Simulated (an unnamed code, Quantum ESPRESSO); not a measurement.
**BePd (Pm-3m): what goes wrong in a phonon run**

Aim: a sound run on BePd (Pm-3m), then inputs with one fault each.

Main program and level: Quantum ESPRESSO 7.5; DFT PBEsol, scalar-relativistic, plane waves, GBRV ultrasoft pseudopotentials.

### Step 1. The starting structure

The structure is cubic, space group Pm-3m (No. 221). The conventional cell has a = 2.799 Å, b = 2.799 Å, c = 2.799 Å, α = 90.00°, β = 90.00°, γ = 90.00°. Nearest to Be lie 8 Pd at 2.42 Å. Nearest to Pd lie 8 Be at 2.42 Å. Farther neighbours are not listed.

As a file:

```cif
data_structure
_symmetry_space_group_name_H-M 'Pm-3m'
_symmetry_Int_Tables_number 221
_cell_length_a 2.7993
_cell_length_b 2.7993
_cell_length_c 2.7993
_cell_angle_alpha 90.000
_cell_angle_beta 90.000
_cell_angle_gamma 90.000
_cell_volume 21.94
loop_
_atom_site_label
_atom_site_type_symbol
_atom_site_symmetry_multiplicity
_atom_site_Wyckoff_symbol
_atom_site_fract_x
_atom_site_fract_y
_atom_site_fract_z
_atom_site_occupancy
Be1 Be 1 a 0.00000 0.00000 0.00000 1
Pd1 Pd 1 b 0.50000 0.50000 0.50000 1
```

### Step 2. Ground state

Perturbation theory inherits every error of the wavefunctions, so the threshold is set near the limit of the arithmetic. Occupations are smeared.

scf.in reads:

```
 &control
    calculation='scf',
    prefix='x',
    outdir='./tmp',
    pseudo_dir='./pseudo',
    tprnfor=.true.,
    tstress=.true.,
 /
 &system
    ibrav=1,
    celldm(1)=5.2899815,
    nat=2,
    ntyp=2,
    ecutwfc=45.0,
    ecutrho=270.0,
    occupations='smearing',
    smearing='mv',
    degauss=0.02,
 /
 &electrons
    conv_thr=1.0d-12,
    mixing_beta=0.7,
    electron_maxstep=100,
 /
ATOMIC_SPECIES
 Be      9.0122  Be.upf
 Pd    106.4200  Pd.upf
ATOMIC_POSITIONS crystal
 Be     0.000000000   0.000000000   0.000000000
 Pd     0.500000000   0.500000000   0.500000000
K_POINTS automatic
 12 12 12 0 0 0
```

On the command line:

```
OMP_NUM_THREADS=1 mpirun -n 4 pw.x -nk 4 -in scf.in > scf.out
```

The program printed:

```text
[banners, grids, parts of the stress and lines that vanish by symmetry left out]
Program PWSCF v.7.5
     bravais-lattice index     =            1
     lattice parameter (alat)  =       5.2900  a.u.
[...]
kinetic-energy cutoff     =      45.0000  Ry
     charge density cutoff     =     270.0000  Ry
     scf convergence threshold =      1.0E-12
[...]
Exchange-correlation= SLA  PW   PSX  PSC
                           (   1   4  10   8   0   0   0)
[...]
48 Sym. Ops., with inversion, found
[...]
number of k points=    84  Marzari-Vanderbilt smearing, width (Ry)=  0.0200
[...]
End of self-consistent calculation
[...]
the Fermi energy is    16.6436 ev
!    total energy              =    -226.83136813 Ry
[...]
convergence has been achieved in  12 iterations
[...]
atom    1 type  1   force =     0.00000000    0.00000000    0.00000000
     atom    2 type  2   force =     0.00000000    0.00000000    0.00000000
     Total force =     0.000000     Total SCF correction =     0.000000
[...]
total   stress  (Ry/bohr**3)                   (kbar)     P=       -0.01
[...]
XML data file, charge density, pseudopotentials, collected wavefunctions

   JOB DONE.
```

Run time: 5.5 s. Hardware: 4 MPI ranks of Arm Neoverse V1, shared host; 21 s of CPU time.

This step gave:

* volume per atom: 10.97 Å³
* pressure: -0.001 GPa
* gap on the k-mesh: 0 eV

The cell stands at -0.001 GPa, close enough for phonons.

### Step 3. Zone-centre response

At q = 0 one unit cell holds all displacements; symmetry groups them into irreducible representations that are solved one by one. With smeared occupations no response to a homogeneous field can be asked.

ph.in reads:

```
phonons
 &inputph
    prefix='x',
    outdir='./tmp',
    fildyn='g.dyn',
    tr2_ph=1.0d-18,
    alpha_mix(1)=0.4,
    nmix_ph=8,
 /
0.000000000 0.000000000 0.000000000
```

On the command line:

```
OMP_NUM_THREADS=1 mpirun -n 4 ph.x -nk 4 -in ph.in > ph.out
```

The program printed:

```text
[banners, grids, parts of the stress and lines that vanish by symmetry left out]
[banner, memory and clock lines left out]
Program PHONON v.7.5

     ./tmp/x.save/

     IMPORTANT: XC functional enforced from input :
     Exchange-correlation= PBESOL
                           (   1   4  10   8   0   0   0)
     Any further DFT definition will be discarded
     Please, verify this is what you really want

     G-vector sticks info

     negative rho (up, down):  6.437E-02 0.000E+00
     Reading collected, re-writing distributed wavefunctions in ./tmp/

     Number and degeneracy of irreps per q-point
       N         xq(1)         xq(2)         xq(3)   N irreps
       1   0.000000000   0.000000000   0.000000000       2
        3   3

     Calculation of q =    0.0000000   0.0000000   0.0000000

     phonons

     bravais-lattice index     =            1
     lattice parameter (alat)  =       5.2900  a.u.
     unit-cell volume          =     148.0343 (a.u.)^3
     number of atoms/cell      =            2
     number of atomic types    =            2
     kinetic-energy cut-off    =      45.0000  Ry
     charge density cut-off    =     270.0000  Ry
     convergence threshold     =      1.0E-18
     beta                      =       0.4000
     number of iterations used =            8
     Exchange-correlation= PBESOL
                           (   1   4  10   8   0   0   0)

     celldm(1)=    5.28998  celldm(2)=    0.00000  celldm(3)=    0.00000
     celldm(4)=    0.00000  celldm(5)=    0.00000  celldm(6)=    0.00000

     crystal axes: (cart. coord. in units of alat)
               a(1) = (  1.0000  0.0000  0.0000 )
               a(2) = (  0.0000  1.0000  0.0000 )
               a(3) = (  0.0000  0.0000  1.0000 )

     reciprocal axes: (cart. coord. in units 2 pi/alat)
               b(1) = (  1.0000  0.0000  0.0000 )
               b(2) = (  0.0000  1.0000  0.0000 )
               b(3) = (  0.0000  0.0000  1.0000 )

     Atoms inside the unit cell:

     Cartesian axes

     site n.  atom      mass           positions (alat units)
        1  Be      9.0122   tau(    1) = (    0.00000    0.00000    0.00000  )
        2  Pd    106.4200   tau(    2) = (    0.50000    0.50000    0.50000  )

     Computing dynamical matrix for
                    q = (   0.0000000   0.0000000   0.0000000 )

     49 Sym.Ops. (with q -> -q+G )

     G cutoff =  191.3870  (  11067 G-vectors)     FFT grid: ( 27, 27, 27)
     G cutoff =  127.5913  (   6031 G-vectors)  smooth grid: ( 24, 24, 24)

     number of k points=    84  Marzari-Vanderbilt smearing, width (Ry)=  0.0200
                       cart. coord. in units 2pi/alat
        k(    1) = (   0.0000000   0.0000000   0.0000000), wk =   0.0011574
        k(    2) = (   0.0000000   0.0000000   0.0833333), wk =   0.0069444
        k(    3) = (   0.0000000   0.0000000   0.1666667), wk =   0.0069444
        [... further k-points left out ...]

     PseudoPot. # 1 for Be read from file:
     ./pseudo/Be.upf
     Pseudo is Ultrasoft, Zval =  4.0
     Using radial grid of  769 points,  6 beta functions with:
                l(1) =   0
                l(2) =   0
                l(3) =   0
                l(4) =   1
                l(5) =   1
                l(6) =   2
     Q(r) pseudized with 10 coefficients,  rinner =    1.000   1.000   1.000
                                                       1.000   1.000

     PseudoPot. # 2 for Pd read from file:
     ./pseudo/Pd.upf
     Pseudo is Ultrasoft + core correction, Zval = 16.0
     Using radial grid of  887 points,  6 beta functions with:
                l(1) =   0
                l(2) =   0
                l(3) =   1
                l(4) =   1
                l(5) =   2
                l(6) =   2
     Q(r) pseudized with  8 coefficients,  rinner =    1.130   1.130   1.130
                                                       1.130   1.130

     Mode symmetry, O_h (m-3m)  point group:

     Atomic displacements:
     There are    2 irreducible representations

     Representation     1      3 modes -  To be done

     Representation     2      3 modes -  To be done

     Alpha used in Ewald sum =   2.6000

     negative rho (up, down):  6.437E-02 0.000E+00

     Representation #   1 modes #   1   2   3

     Self-consistent Calculation
      thresh= 1.000E-02 alpha_mix =  0.400 |ddv_scf|^2 =  1.757E-05
      thresh= 4.192E-04 alpha_mix =  0.400 |ddv_scf|^2 =  1.511E-06
      thresh= 1.229E-04 alpha_mix =  0.400 |ddv_scf|^2 =  1.994E-08
      thresh= 1.412E-05 alpha_mix =  0.400 |ddv_scf|^2 =  1.250E-10
      thresh= 1.118E-06 alpha_mix =  0.400 |ddv_scf|^2 =  2.358E-11
      thresh= 4.856E-07 alpha_mix =  0.400 |ddv_scf|^2 =  3.479E-13
      thresh= 5.898E-08 alpha_mix =  0.400 |ddv_scf|^2 =  4.897E-16
      thresh= 2.213E-09 alpha_mix =  0.400 |ddv_scf|^2 =  1.458E-16
      thresh= 1.207E-09 alpha_mix =  0.400 |ddv_scf|^2 =  1.687E-19

     End of self-consistent calculation

     Convergence has been achieved

     Representation #   2 modes #   4   5   6

     Self-consistent Calculation
      thresh= 1.000E-02 alpha_mix =  0.400 |ddv_scf|^2 =  1.067E-06
      thresh= 1.033E-04 alpha_mix =  0.400 |ddv_scf|^2 =  1.977E-07
      thresh= 4.446E-05 alpha_mix =  0.400 |ddv_scf|^2 =  1.222E-08
      thresh= 1.105E-05 alpha_mix =  0.400 |ddv_scf|^2 =  1.936E-10
      thresh= 1.392E-06 alpha_mix =  0.400 |ddv_scf|^2 =  2.996E-12
      thresh= 1.731E-07 alpha_mix =  0.400 |ddv_scf|^2 =  4.141E-13
      thresh= 6.435E-08 alpha_mix =  0.400 |ddv_scf|^2 =  1.703E-15
      thresh= 4.127E-09 alpha_mix =  0.400 |ddv_scf|^2 =  4.061E-17
      thresh= 6.373E-10 alpha_mix =  0.400 |ddv_scf|^2 =  6.922E-19

     End of self-consistent calculation

     Convergence has been achieved

     Number of q in the star =    1
     List of q in the star:
          1   0.000000000   0.000000000   0.000000000

     Diagonalizing the dynamical matrix

     q = (    0.000000000   0.000000000   0.000000000 )

 **************************************************************************
     freq (    1) =      -0.278703 [THz] =      -9.296518 [cm-1]
     freq (    2) =      -0.278703 [THz] =      -9.296518 [cm-1]
     freq (    3) =      -0.278703 [THz] =      -9.296518 [cm-1]
     freq (    4) =      11.401527 [THz] =     380.313992 [cm-1]
     freq (    5) =      11.401527 [THz] =     380.313992 [cm-1]
     freq (    6) =      11.401527 [THz] =     380.313992 [cm-1]
 **************************************************************************

     Mode symmetry, O_h (m-3m)  point group:

     freq (   1-   3) =         -9.3  [cm-1]   --> T_1u G_15  G_4- I
     freq (   4-   6) =        380.3  [cm-1]   --> T_1u G_15  G_4- I
```

It took 59 s on 4 MPI ranks.

Read from the output:

```yaml
largest_acoustic_frequency_at_the_zone_centre_before_the_sum_rule: -9.3 cm⁻¹
highest_optical_zone_centre_mode_no_lo_to_term: 380.3 cm⁻¹
lowest_optical_zone_centre_mode: 380.3 cm⁻¹
```

The acoustic modes at Γ come out as far as 9.3 cm⁻¹ from zero, where they should vanish, a small numerical error.

### Step 4. Zone-centre response: a misspelt key

It starts from a fresh copy of the ground state of step 2.

ph.in reads:

```
phonons
 &inputph
    prefix='x',
    outdir='./tmp',
    fildyn='b.dyn',
    tr2_ph=1.0d-18,
    alpha_mix(1)=0.4,
    nmix_ph=8,
    tr2ph=1.0d-14,
 /
0.000000000 0.000000000 0.000000000
```

The program printed:

```text
[banner, memory and clock lines left out]
Program PHONON v.7.5

 %%%%%%%%%%%%%%%%%%%%%%%%%%%%%%%%%%%%%%%%%%%%%%%%%%%%%%%%%%%%%%%%%%%%%%%%%%%%%%
     Error in routine  read_namelists (1):
      bad line in namelist &inputph: "    tr2ph=1.0d-14," (error could be in the previous line)
 %%%%%%%%%%%%%%%%%%%%%%%%%%%%%%%%%%%%%%%%%%%%%%%%%%%%%%%%%%%%%%%%%%%%%%%%%%%%%%

     stopping ...
[abort message of the MPI launcher left out]
[abort message of the MPI launcher left out]
```

Wall time 0.52 s (4 MPI ranks).

The program refused the input: “Error in routine read_namelists (1): bad line in namelist &inputph: " tr2ph=1.0d-14," (error could be in the previous line)”.

The fault: a misspelt key.

The parser knows a fixed set of names; the spelling has to be mended.

### Step 5. Ground state: a meta-GGA with ultrasoft or PAW files

Edit scf.in of step 2 so:

```diff
@@ -15,2 +15,3 @@
     ecutrho=270.0,
+    input_dft='tpss',
     occupations='smearing',
@@ -20,5 +21,5 @@
  &electrons
-    conv_thr=1.0d-12,
+    conv_thr=1.0d-10,
     mixing_beta=0.7,
-    electron_maxstep=100,
+    electron_maxstep=60,
  /
```

On the command line:

```
OMP_NUM_THREADS=1 mpirun -n 4 pw.x -nk 4 -in scf.in > scf.out
```

The program printed:

```text
[banner, memory and clock lines left out]
Program PWSCF v.7.5

     IMPORTANT: XC functional enforced from input :
     Exchange-correlation= TPSS
                           (   0   0   0   0   0   1   0)
     Any further DFT definition will be discarded
     Please, verify this is what you really want

 %%%%%%%%%%%%%%%%%%%%%%%%%%%%%%%%%%%%%%%%%%%%%%%%%%%%%%%%%%%%%%%%%%%%%%%%%%%%%%
     Error in routine setup (1):
     Meta-GGA not implemented with USPP/PAW
 %%%%%%%%%%%%%%%%%%%%%%%%%%%%%%%%%%%%%%%%%%%%%%%%%%%%%%%%%%%%%%%%%%%%%%%%%%%%%%

     stopping ...
[abort message of the MPI launcher left out]
[abort message of the MPI launcher left out]
```

It took 0.64 s on 4 MPI ranks.

The program refused the input: “Error in routine setup (1)”.

The fault: a meta-GGA with ultrasoft or PAW files.

pw.x runs meta-GGAs with norm-conserving files alone.

### Step 6. Results

| Property | Result |
| --- | --- |
| A misspelt key (ph.x) | refused: Error in routine read_namelists (1): bad line in namelist &inputph: " tr2ph=1.0d-14," (error could be in the previous line) |
| A meta-GGA with ultrasoft or PAW files (pw.x) | refused: Error in routine setup (1) |

An error message ends the chain for a misspelt key and a meta-GGA with ultrasoft or PAW files.

[Host names and launcher messages were left out of these logs when they were recorded.]

[Logs are printed without paths, hosts, clocks, repeated set-up lines and the standing remarks that a program may print on its own settings, such as how far it seeks lower states.]

[Hosts, paths, dates, database ids (printed as entryN), source tags and the programs' standing remarks are cut or masked in the printed files.]
